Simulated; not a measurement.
# S_Cd (+2) in a 72-atom cell of CdS (P6_3mc), part 2 of 2

How does the lattice of CdS (P6_3mc) respond to S_Cd at charge +2, and which states lie at the filling edge? The model is a cell of 72 host atoms with 1 Cd taken out and 1 S put in.

Plane-wave PAW DFT, r2SCAN; relaxation and single points of a defect supercell at fixed charge in a uniform background.

So far. Step 2 (Relaxing the atoms, r2SCAN): Among the atoms that came to bonding distance: S11–S38 2.10 Å (from 2.54); S40–S38 2.20 Å (from 2.55); S43–S38 2.10 Å (from 2.54).

## (3) Single point on the relaxed structure

Level of this step: plane-wave PAW DFT, r2SCAN; single point of a charged defect supercell on the structure relaxed with r2SCAN; PAW set soft_1.

Defect states can disperse in a cell of this size, so the energy is taken again at a 2×2×2 shifted mesh, on the relaxed structure. This run also reports how far each state near the gap is spread.

The sampling is now a 2×2×2 shifted mesh.

File qp2.point/input.yaml:

```yaml
crystal:
  checkpoint: "../qp2.relax.run"
  host: checkpoint
total_charge: 2
basis:
  ecutwfc: 500
  xc_grid: 2
hamiltonian:
  xc: r2scan
  pseudopotentials: { kind: paw, paw: { folder: soft_1 } }
kpoints:
  mp_grid: { grid: [2, 2, 2], shift: [0.5, 0.5, 0.5] }
scf:
  occupations: { method: fermi_dirac, width: 0.01 }
  max_iter: 80
output:
  forces: true
  eigenvalues: true
  charged_corrections:
    epsilon: [6.29, 6.29, 6.38]
    static_epsilon: [9.82, 9.82, 10.49]
    defect_position: [0.444444, 0.555556, 0.500053]
  eigenstates: { localisation: true }
  populations: true
  band_densities: [{ bands: [v1, v1] }, { bands: [c1, c1] }]
  write_density: true
  write_potential: true
  volumetric_format: npy
  elf: true
checkpoint:
  read: "../qp2.relax.run"
  write: "../qp2.point.run"
  compress: false
  write_wavefunctions: false
  write_every: 100000
```

Started as:

```sh
dft run input.yaml --threads 6 --pin off --max-ram 37683MiB --backend cuda --events-out ev --progress --plain --runs-dir out
```

Numbers of over 12 decimals in the logs are rounded to 6 here.

Log:

```text
[...]
crystal.checkpoint: the structure is that of <dir>, a `relax` run, at its step 19: its result, under r2scan at a charge of 2 e; 72 atoms read, 0 with a starting moment; crystal.structure_sha256 for this input is
[...]
GPU FFT provider: cuFFT
GPU libraries: cuBLAS 13.8.2, cuFFT 12.4.0, cuSOLVER 12.3.4
Crystal: 72 atoms, lattice volume = 1829.072 Å³
Basis set: ecut = 500 eV, 46549 PW (Γ), exchange–correlation on 192×192×200 points (8 copies of the dense FFT grid, shifted against one another)
Bands: 552, of which v1, the nominal top of the filled ones, is band 460 counted from 1 (459 counted from 0)
Symmetry: 1 space group operations
[...]
k-points: 4 of 8 (time reversal used)
[...]
Stability of the state it starts from, as read at its close in the unpolarized treatment: not read negative (Ritz values of 1 − χ₀K, real part plus size of imaginary part, from 0.98 to 1.2, by its mixing steps under no symmetry)
[...]
GPU buffer pool allocated for 921600 grid points (all kernels)
[...]
SCF iter   7: F=-322971.404114 eV  HF=-322971.404114 eV  |F-HF|=2.10e-9  |Δ(HF+E_count)|=   9.02e-9  Δρ=7.89e-7  dr2=1.67e-8  dr2_τ=9.89e-10  ethr=1.09e-11  ⟨swp⟩=17.0  Hψ=26083  notcnv=0
SCF 1 converged in 7 iterations: F = -322971.404114 eV  dr2 = 1.67e-8
[...]
SCF converged after 7 iterations
Free energy (F): -322971.404114 eV
[...]
Internal energy: -322971.404114 eV  (E = F + TS)
E sigma→0 (E₀):  -322971.404114 eV
Fermi energy:    6.815443 eV
[...]
--- Forces (eV/Å), atoms counted from 1 ---
  atom   1  Cd    -0.01753316     0.00872341     0.01806942
  atom   2  Cd     0.01662913    -0.00520699     0.01308920
  [... 3 atoms left out ...]
  atom   6  Cd     0.01116089    -0.01932394     0.01022651
  [... 2 atoms left out ...]
  atom   9  Cd    -0.01603350     0.01414632     0.02078957
  [... 1 atom left out ...]
  atom  11  S     -0.01122810     0.00289705     0.00433668
  [... 23 atoms left out ...]
  atom  35  S     -0.00729735    -0.00664089    -0.01252808
  atom  36  S      0.01988590    -0.00834851    -0.03677919
  atom  37  Cd    -0.01859978     0.00858794     0.01772500
  atom  38  S     -0.00011546    -0.00300797     0.01918662
  [... 1 atom left out ...]
  atom  40  S      0.01562192     0.00087931    -0.04755614
  [... 2 atoms left out ...]
  atom  43  S     -0.00449058     0.00996426     0.00659245
  [... 26 atoms left out ...]
  atom  70  Cd     0.01984539    -0.00026699     0.01284299
  [... 2 atoms left out ...]
  max |Σ_I F_I| component: 1.06e-2 eV/Å
[...]
F Makov-Payne    = n/a  (the rows are of the electrons' constant alone; dft place-levels tells what screens the charge)
[...]
--- Band table (eV) ---
[...]
[... further k-points left out ...]
--- Löwdin populations: 72 sites ---
  site symbol       q [e]
     0     Cd     18.6916
     1     Cd     18.6982
  [... 3 atoms left out ...]
     5     Cd     18.7134
  [... 2 atoms left out ...]
     8     Cd     18.7118
  [... 1 atom left out ...]
    10      S      6.5310
  [... 23 atoms left out ...]
    34      S      7.0553
    35      S      7.0844
    36     Cd     18.7072
    37      S      5.3830
  [... 1 atom left out ...]
    39      S      6.6018
  [... 2 atoms left out ...]
    42      S      6.5290
  [... 26 atoms left out ...]
    69     Cd     18.7136
  [... 2 atoms left out ...]
  spilling = 0.006987 (of n_electrons = 920.000000)
--- Band densities, each state counted as filled ---
  window                                       electrons  max residual (eV)  cut levels
  bands: [v1, v1]                               2.000000             1.8e-9           0
  bands: [c1, c1]                               2.000000             1.3e-4           0
```

Elapsed: 20 s, on 1 × NVIDIA H100 80GB HBM3 with 6 threads of AMD EPYC 7R13 (Zen 3), shared host; peak memory 4.3 GiB.

The column dr2 measures how far the density is from self-consistency, as an energy; F and HF (Harris–Foulkes) agree once it is small.

Under r2SCAN at a 2×2×2 shifted mesh the largest force component on this structure is 0.05 eV/Å.

From eigenstates.tsv, first k-point; energies on the run's zero. The participation number counts the atoms that a state is spread over, of 72; bands count from 0.

```tsv
spin	band	energy (eV)	occupation	participation	largest share on	share
both	454	5.784	2.00	40.1	S23	0.06
both	455	5.828	2.00	43.7	S39	0.05
both	456	5.905	2.00	34.3	S35	0.07
both	457	5.981	2.00	42.6	S35	0.05
both	458	6.018	2.00	39.8	S55	0.05
both	459	6.229	2.00	4.3	S35	0.46
both	460	7.473	0.00	6.3	S38	0.26
both	461	8.427	0.00	6.0	S38	0.33
both	462	8.499	0.00	7.1	S38	0.30
both	463	8.936	0.00	65.3	Cd70	0.03
both	464	9.436	0.00	44.7	Cd6	0.06
```

Under r2SCAN at the first k-point of a 2×2×2 shifted mesh, the highest filled state is spread over 4 of 72 atoms, and the lowest empty one, 1.24 eV above it, is spread over 6 of 72 atoms.

Löwdin populations of the atoms near the centre, and their excess over far atoms of the same element, which can also hold differences between inequivalent host sites (the log counts sites from 0):

```tsv
atom	distance from the centre (Å)	electrons	excess
S38	0.23	5.383	-1.714
S43	2.17	6.529	-0.568
S11	2.18	6.531	-0.566
S40	2.32	6.602	-0.495
S35	2.79	7.055	-0.042
Cd37	4.08	18.707	0.012
Cd70	4.22	18.714	0.018
Cd6	4.22	18.713	0.018
```

Smooth density of the highest filled band in the ac plane at fractional y = 0.556, through the centre, with atoms of Cd and S within 0.45 Å of it.

Values in Å⁻³, 13 rows by 16 columns, each cell a mean:
```
0.000 0.000 0.000 0.000 0.000 0.000 0.000 0.000 0.000 0.000 0.000 0.000 0.002 0.000 0.000 0.000
0.000 0.000 0.000 0.000 0.000 0.000 0.000 0.000 0.000 0.000 0.000 0.000 0.000 0.000 0.000 0.000
0.000 0.000 0.000 0.000 0.000 0.001 0.003 0.003 0.000 0.000 0.000 0.000 0.000 0.000 0.000 0.000
0.001 0.001 0.001 0.000 0.000 0.004 0.022 0.013 0.001 0.000 0.000 0.000 0.001 0.001 0.000 0.000
0.000 0.000 0.001 0.000 0.000 0.001 0.013 0.018 0.004 0.001 0.000 0.001 0.002 0.000 0.000 0.000
0.000 0.000 0.000 0.000 0.001 0.002 0.005 0.018 0.003 0.002 0.001 0.001 0.002 0.001 0.000 0.000
0.000 0.003 0.002 0.001 0.002 0.004 0.009 0.057 0.010 0.015 0.009 0.004 0.016 0.008 0.001 0.001
0.001 0.000 0.001 0.002 0.001 0.003 0.002 0.005 0.005 0.020 0.007 0.001 0.001 0.000 0.001 0.001
0.000 0.000 0.000 0.000 0.000 0.000 0.000 0.000 0.001 0.002 0.000 0.000 0.000 0.000 0.000 0.000
0.000 0.001 0.000 0.000 0.000 0.000 0.000 0.001 0.001 0.000 0.000 0.003 0.007 0.001 0.000 0.000
0.001 0.001 0.002 0.001 0.000 0.001 0.003 0.002 0.004 0.000 0.001 0.008 0.009 0.009 0.002 0.000
0.000 0.000 0.001 0.000 0.000 0.000 0.001 0.000 0.000 0.000 0.000 0.000 0.006 0.008 0.001 0.000
0.000 0.000 0.000 0.000 0.000 0.000 0.000 0.000 0.000 0.000 0.000 0.000 0.002 0.001 0.000 0.000
```
Columns run along a (12.5 Å), rows up along c (13.5 Å). Atoms in or near the plane, at fractional coordinates: Cd at (0.11, 0.00), S at (0.12, 0.19), Cd at (0.11, 0.51), S at (0.11, 0.69), Cd at (0.45, 0.00), S at (0.45, 0.19), S at (0.43, 0.51), S at (0.43, 0.67), Cd at (0.78, 0.00), S at (0.78, 0.18), Cd at (0.78, 0.50), S at (0.78, 0.69).

Smooth density of the lowest empty band in the ac plane at fractional y = 0.556, through the centre, with atoms of Cd and S within 0.45 Å of it.

Ten steps, logarithmic in the rise over the least value, from '0' (0.00 Å⁻³) to '9' (0.29 Å⁻³), each cell a mean:
```
00000000000000000000000000000000000
00000000000000000000000000000000000
00000000000000000000000000000000000
00000000000001111110000000000000000
00000000000122344332100000000000000
00000000000124666543210000000000000
00000000000014788643210000000000000
00000100000135565321000000000000000
00000000001257887530000000000000000
00000000000024555421000000000000000
00000000110369972110000000000000000
00011001232379944321000000000000000
00000001344335366530000000000000000
00000000134432355420010000000000000
00000000001122222100000000000000000
00000000000000010000000000000000000
00000000000000000000000000000000000
00000000000000000000000000000000000
00001110000000000000000000000000000
00000110000000000000000000000000000
00010000000000000000000000000000000
00000000000000000000000000000000000
00000000000000000000000000000000000
00000000000000000000000000000000000
```
Columns run along a (12.5 Å), rows up along c (13.5 Å). Atoms in or near the plane, at fractional coordinates: Cd at (0.11, 0.00), S at (0.12, 0.19), Cd at (0.11, 0.51), S at (0.11, 0.69), Cd at (0.45, 0.00), S at (0.45, 0.19), S at (0.43, 0.51), S at (0.43, 0.67), Cd at (0.78, 0.00), S at (0.78, 0.18), Cd at (0.78, 0.50), S at (0.78, 0.69).

Electrostatic potential energy in the ac plane at fractional y = 0.556, through the centre, with atoms of Cd and S within 0.45 Å of it. With pseudopotentials it is smooth inside the atoms' cores, unlike the true potential.

Ten even steps from '0' (-33 eV) to '9' (11 eV), each cell a mean:
```
96322368999985322368999974212489999
98766789999998756789999997656799999
99999999999999999999999999999999999
99999999999999999999999999999999999
99999999999999999999999999999999999
99877899888999989999988999888999889
97200279989986324799888985101689989
96100179999972010489999983010389999
98644699999984001699999997323799999
99877899999998667899999999888999999
86433579999986223799999997545689999
84211368998871000489999985211369999
86323478876774102699999985322369999
98877899987788778999999998655789999
99999999999999999999999999999999999
99999999999999999999999999999999999
99999999999999999999999999999999999
99977899988899988899999999888999888
98400168988898400269999997211589989
98201048999997201059999994010189999
99743589999999632489999997322699999
99888899999999888899999999888999999
98544579999997544689999987545799999
86311258999985211358999973212479999
```
Columns run along a (12.5 Å; values clipped at the 3rd and 97th percentile), rows up along c (13.5 Å). Atoms in or near the plane, at fractional coordinates: Cd at (0.11, 0.00), S at (0.12, 0.19), Cd at (0.11, 0.51), S at (0.11, 0.69), Cd at (0.45, 0.00), S at (0.45, 0.19), S at (0.43, 0.51), S at (0.43, 0.67), Cd at (0.78, 0.00), S at (0.78, 0.18), Cd at (0.78, 0.50), S at (0.78, 0.69).

From the caveats of place-levels on the r2SCAN run of this state at a 2×2×2 shifted mesh, each cut to its opening words:

- charge +2: it parts from the run at its places by a charge that spreads by about 2.4 Å along one vector (2.3 Å or more is wide), by its potential at epsilon [6.29, 6.29, [...]

## (4) What came out

```yaml
charge: +2
total_moment: none, the run has no spin polarisation
energy_gained_in_the_first_finished_relaxation_of_this_state_as_set_up: 1.66 eV, from the randomly displaced start
largest_displacement_from_the_ideal_sites: 0.44 Å
neighbours_of_s38: S 2.10, S 2.10, S 2.20, S 3.02, Cd 4.11, Cd 4.11, Cd 4.12, Cd 4.13, Cd 4.13 Å
move_of_s38_off_its_site: 0.23 Å
highest_filled_state_at_the_first_k_point: spread over 4 of 72 atoms
lowest_empty_state_at_the_first_k_point: 1.24 eV above it, spread over 6 of 72 atoms
```

At charge +2 the cell relaxes by 1.66 eV from its start (a figure that depends in part on that start) in its first finished relaxation; after the last one (r2SCAN) atoms stand up to 0.44 Å from the ideal sites; at the first k-point the highest filled state is spread over 4 of 72 atoms and the lowest empty one lies 1.24 eV above it. place-levels (r2SCAN) holds charge +2 at 0 μB, and puts (+2/+1) at -0.11 eV above the valence top, with a gap of 1.63 eV. The energy fell by 1.662 eV from the randomly displaced start; against the sites as typed, S43 ends farthest off, by 0.44 Å, once the mean shift is taken out. Against a neutral run at the same places, place-levels reads the difference in charge as wide (2.41 Å where it is widest against the cell, wide from 2.34 Å); the carrier so read can be that of either run. What this leaves open: r2SCAN makes the gap too small and tends to spread out bound carriers; spin–orbit coupling, which can matter with heavy atoms, is left out.

[Logs are printed without paths, hosts, clocks, repeated set-up lines and the standing remarks that a program may print on its own settings, such as how far it seeks lower states.]

[Hosts, paths, dates, database ids (printed as entryN), source tags and the programs' standing remarks are cut or masked in the printed files.]

[A defect's name tells the site on which it was built; relaxed atoms can leave that site.]

[For some hosts the program warned that the k-mesh of the response run may be too coarse for force constants and the static dielectric constant; such warnings are not shown here.]
